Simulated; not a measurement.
# vanadium_Li (+1) in a 56-atom cell of LiMgVO4 (Cmcm), part 3 of 3

Aim: the structure, spin and electronic states of vanadium_Li in LiMgVO4 (Cmcm) with charge +1. The model is a cell of 56 host atoms with 1 Li taken out and 1 V put in.

Plane-wave PAW DFT, PBEsol; relaxation and single points of a defect supercell at fixed charge in a uniform background.

So far. Step 3 (Levels and charges at this geometry): Under PBEsol at the first k-point of a 2×2×2 shifted mesh, the highest filled state is spin up, spread over 3 of 56 atoms, and the lowest empty one, 0.24 eV above it, is spin up, spread over 6 of 56 atoms.

### Step 4. A twin run

Level of this step: plane-wave PAW DFT, PBEsol; relaxation of a defect supercell at fixed charge, one choice changed.

The first relaxation is repeated from another random start, with a change in its input.

qp1_M1.try0/input.yaml reads:

```yaml
crystal:
  lattice:
    - [0.0, 8.5717248, 6.22503206]
    - [5.61714234, 0.0, 6.22503206]
    - [5.61714234, 8.5717248, 0.0]
  atoms:
    - { symbol: Li, position: [0.4561773, 0.2938227, 0.2061773] }
    - { symbol: Li, position: [0.4561773, 0.2938227, 0.7061773] }
[... 4 atom lines left out ...]
    - { symbol: V, position: [0.5438227, 0.7061773, 0.2938227] }
[... 10 atom lines left out ...]
    - { symbol: V, position: [0.30234376, 0.44765624, 0.55234376] }
    - { symbol: V, position: [0.80234376, 0.94765624, 0.05234376] }
[... 3 atom lines left out ...]
    - { symbol: V, position: [0.69765624, 0.55234376, 0.44765624] }
[... 1 atom line left out ...]
    - { symbol: O, position: [0.35567399, 0.61446977, 0.38553023] }
[... 3 atom lines left out ...]
    - { symbol: O, position: [0.25754378, 0.99245622, 0.26235582] }
[... 1 atom line left out ...]
    - { symbol: O, position: [0.75754378, 0.49245622, 0.26235582] }
[... 8 atom lines left out ...]
    - { symbol: O, position: [0.86446977, 0.60567399, 0.89432601] }
[... 1 atom line left out ...]
    - { symbol: O, position: [0.14432601, 0.88553023, 0.61446977] }
[... 8 atom lines left out ...]
    - { symbol: O, position: [0.51235582, 0.73764418, 0.00754378] }
    - { symbol: O, position: [0.51235582, 0.73764418, 0.50754378] }
[... 2 atom lines left out ...]
    - { symbol: O, position: [0.63553023, 0.89432601, 0.10567399] }
    - { symbol: O, position: [0.63553023, 0.89432601, 0.60567399] }
  host:
    repeats: [1, 1, 1]
    atoms:
      - { symbol: Li, position: [0.4561773, 0.2938227, 0.2061773] }
      - { symbol: Li, position: [0.4561773, 0.2938227, 0.7061773] }
      # ... 54 more atoms of the perfect host
total_charge: 1
basis:
  ecutwfc: 420
  xc_grid: 2
hamiltonian:
  xc: pbesol
kpoints:
  mp_grid: { grid: [1, 1, 1], shift: [0.25, 0.25, 0.25] }
magnetization:
  spin_polarized: true
  initial_magnetization: 1
scf:
  occupations: { method: fermi_dirac, width: 0.01 }
  max_iter: 80
output:
  forces: true
  charged_corrections:
    epsilon: [3.63, 3.69, 3.6]
    static_epsilon: [12.15, 8.58, 7.38]
    defect_position: [0.543823, 0.706177, 0.293823]
relax:
  f_tol: 0.02
  max_steps: 40
  random_displacement: { amplitude: 0.05, seed: 8337 }
```

Run with:

```
dft run input.yaml --threads 4 --pin off --max-ram 7536MiB --backend cpu --events-out ev --progress --plain --runs-dir out
```

Numbers of over 12 decimals in the logs are rounded to 6 here.

The log of the run:

```text
[...]
Crystal: 56 atoms, lattice volume = 599.453 Å³
Basis set: ecut = 420 eV, 11639 PW (Γ), exchange–correlation on 144×120×144 points (8 copies of the dense FFT grid, shifted against one another)
Bands: 261, of which v1, the nominal top of the filled ones, is band 205 counted from 1 (204 counted from 0)
Symmetry: 1 space group operations
k-points: 1
[...]
Starting moments: Σ|m| = 1 μB on 56 of 56 sites
[...]
SCF iter   1: F=—  HF=-60610.328328 eV  |F-HF|=—  |Δ(HF+E_count)|=         —  Δρ=4.56e-2 (↑4.56e-2 ↓4.10e-2)  dr2=4.38e1  dr2_m=6.02e-1  M=1.000 μB ∫|m|=1.420 μB  β_m=0.30  ethr=3.10e-3  ⟨swp⟩=5.0  Hψ=1882  notcnv=0  defer=26
[...]
SCF iter  15: F=-60697.637103 eV  HF=-60697.637103 eV  |F-HF|=1.15e-7  |Δ(HF+E_count)|=   4.99e-8  Δρ=2.67e-6 (↑2.67e-6 ↓1.95e-6)  dr2=1.31e-7  dr2_m=2.44e-9  M=3.000 μB ∫|m|=3.215 μB  ethr=6.32e-11  ⟨swp⟩=1.0  Hψ=1440  notcnv=0
SCF 1 converged in 15 iterations: F = -60697.637103 eV  dr2 = 1.31e-7
[...]
relax step   1: F+E_penalty+E_count = -60697.63710260 eV  Δ(F+E_penalty+E_count) = +0.000e0 eV  max|allowed force component| = 5.249e0 eV/Å  Δτ_max = 0.0000 Å  (15 SCF iters, dr2 threshold 1.00e-5 eV, accepted)
[...]
relax step   2: F+E_penalty+E_count = -60699.03244198 eV  Δ(F+E_penalty+E_count) = -1.395e0 eV  max|allowed force component| = 2.169e0 eV/Å  Δτ_max = 0.0780 Å  (8 SCF iters, dr2 threshold 1.00e-4 eV, accepted)
[...]
relax step   5: F+E_penalty+E_count = -60699.52307321 eV  Δ(F+E_penalty+E_count) = -2.157e-1 eV  max|allowed force component| = 3.435e-1 eV/Å  Δτ_max = 0.1013 Å  (8 SCF iters, dr2 threshold 1.00e-4 eV, accepted)
[...]
relax step  10: F+E_penalty+E_count = -60699.53277083 eV  Δ(F+E_penalty+E_count) = -7.613e-5 eV  max|allowed force component| = 1.070e-2 eV/Å  Δτ_max = 0.0071 Å  (9 SCF iters, accepted)
NSCF: frozen V_eff on 1 k-points
[...]
SCF converged after 9 iterations
Magnetization: 3.0000 μB (206.0000 up, 203.0000 down)
Absolute magnetization: 3.2690 μB (∫|ρ↑−ρ↓|, with the PAW one-centre terms)
[...]
Per-site moments (μB) at R_I (Å): [(9.941049822892441e-5, 0.798370), (6.874047501897844e-5, 0.791423), (6.514303180326812e-5, 0.791378), [... 53 left out ...]
Free energy (F): -60699.532771 eV
[...]
Internal energy: -60699.532771 eV  (E = F + TS)
E sigma→0 (E₀):  -60699.532771 eV
Entropy (-TS):   -0.000000 eV (-0.000 meV/atom)
Fermi energy:    8.500133 eV
[...]
--- Forces (eV/Å), atoms counted from 1 ---
  atom   1  Li     0.00079036     0.00341183     0.00021826
  atom   2  Li     0.00292258    -0.00203266    -0.00122900
  [... 4 atoms left out ...]
  atom   7  V     -0.00564116     0.00180178     0.00016130
  [... 10 atoms left out ...]
  atom  18  V      0.00341148    -0.00345494     0.00345113
  atom  19  V      0.00063467    -0.00406020    -0.00337832
  [... 3 atoms left out ...]
  atom  23  V     -0.01069519    -0.00543141    -0.00070914
  [... 1 atom left out ...]
  atom  25  O     -0.00326940    -0.00431970     0.00002348
  [... 3 atoms left out ...]
  atom  29  O      0.00632791     0.00062855    -0.00002647
  [... 1 atom left out ...]
  atom  31  O     -0.00473344    -0.00146402    -0.00059568
  [... 19 atoms left out ...]
  atom  51  O     -0.00041184    -0.00283511     0.00120199
  atom  52  O      0.00384658    -0.00158246    -0.00079250
  [... 2 atoms left out ...]
  atom  55  O     -0.00335345    -0.00347117     0.00095697
  [... 1 atom left out ...]
  max |Σ_I F_I| component: 7.25e-5 eV/Å
[...]
--- Band table (eV) ---
[...]
--- The result so far, ahead of a search for a lower minimum behind the relaxation; the run's own can be another ---
--- Relaxed structure (10 steps of the walk, 9 accepted, 0 SCFs on fresh bases) ---
  F+E_penalty+E_count = -60699.53277083 eV   max|allowed force component| = 1.070e-2 eV/Å
  atoms:
    - { symbol: Li, position: [0.456256, 0.293812, 0.205459] }
    - { symbol: Li, position: [0.457857, 0.291559, 0.707795] }
    [... 4 atoms left out ...]
    - { symbol: V, position: [0.541937, 0.708352, 0.293035] }
    [... 10 atoms left out ...]
    - { symbol: V, position: [0.301598, 0.441874, 0.557757] }
    - { symbol: V, position: [0.807951, 0.948717, 0.051394] }
    [... 3 atoms left out ...]
    - { symbol: V, position: [0.697104, 0.552917, 0.447444] }
    [... 1 atom left out ...]
    - { symbol: O, position: [0.357044, 0.614182, 0.385751] }
    [... 3 atoms left out ...]
    - { symbol: O, position: [0.266591, 0.983424, 0.264751] }
    [... 1 atom left out ...]
    - { symbol: O, position: [0.747355, 0.502708, 0.256205] }
    [... 19 atoms left out ...]
    - { symbol: O, position: [0.514681, 0.735425, 0.016423] }
    - { symbol: O, position: [0.505801, 0.744284, 0.498247] }
    [... 2 atoms left out ...]
    - { symbol: O, position: [0.635351, 0.893640, 0.107223] }
    [... 57 atoms left out ...]
```

Wall time 5.8 min (4 threads of Arm Neoverse V1, shared host); peak memory 1.9 GiB.

The change under test: free moment. Keys that steer the run, such as step limits, occupations and the start, can differ too, as the input shows.

Step by step:

```tsv
step	energy less that of the first step (eV)	largest force component (eV/Å)
1	0.0000	5.2489
2	-1.3953	2.1692
3	-1.6447	1.1660
4	-1.6703	0.9855
5	-1.8860	0.3435
6	-1.8943	0.0453
7	-1.8954	0.0228
8	-1.8956	0.0229
9	-1.8933	0.1904
10	-1.8957	0.0107
```

Relaxation step 9 was tried and not accepted.

The atoms that moved most (Å, from the sites as typed, ahead of the random displacement, the mean shift of all atoms taken out):

```tsv
atom	dx	dy	dz	length
O31	0.023	-0.145	0.000	0.147
O52	-0.015	-0.141	0.000	0.142
O29	-0.038	0.093	0.000	0.100
O51	0.037	0.091	0.000	0.098
V18	-0.002	0.035	-0.041	0.054
V19	0.000	0.035	0.041	0.054
Mg14	0.036	0.005	-0.013	0.039
Mg11	-0.001	-0.032	0.021	0.038
```

With the change (free moment) the relaxation ends 0.019 eV above the first, level with it.

The relaxation ends 34 meV an atom lower than the displaced start, with a largest force component of 0.011 eV/Å.

### Step 5. Results

* charge: +1
* total moment: 1.00 μB, locked in the input
* energy gained in the first finished relaxation of this state as set up: 2.27 eV, from the randomly displaced start
* largest displacement from the ideal sites: 0.17 Å
* neighbours of V7: O 1.85, O 1.85, O 1.89, O 1.89, V 2.48, V 3.14, V 3.14, O 3.19, O 3.19 Å
* move of V7 off its site: 0.17 Å
* highest filled state at the first k-point: spin up, spread over 3 of 56 atoms
* lowest empty state at the first k-point: 0.24 eV above it, spin up, spread over 6 of 56 atoms
* largest moment in an atom's sphere: 0.71 μB on V7
* largest contact hyperfine coupling: -137 MHz (51V, V7)

What this shows: At charge +1 the cell relaxes by 2.27 eV from its start (a figure that depends in part on that start) in its first finished relaxation; after the last one (PBEsol) atoms stand up to 0.17 Å from the ideal sites; at the first k-point the highest filled state is spread over 3 of 56 atoms and the lowest empty one lies 0.24 eV above it. The energy fell by 2.275 eV from the randomly displaced start; against the sites as typed, V7 ends farthest off, by 0.17 Å, once the mean shift is taken out. With the change (free moment) the relaxation ends 0.019 eV above the first, level with it. What this leaves open: the images are only 8.4 Å apart; PBEsol makes the gap too small and tends to spread out bound carriers.

[Logs are printed without paths, hosts, clocks, repeated set-up lines and the standing remarks that a program may print on its own settings, such as how far it seeks lower states.]

[Hosts, paths, dates, database ids (printed as entryN), source tags and the programs' standing remarks are cut or masked in the printed files.]

[A defect's name tells the site on which it was built; relaxed atoms can leave that site.]

[For some hosts the program warned that the k-mesh of the response run may be too coarse for force constants and the static dielectric constant; such warnings are not shown here.]
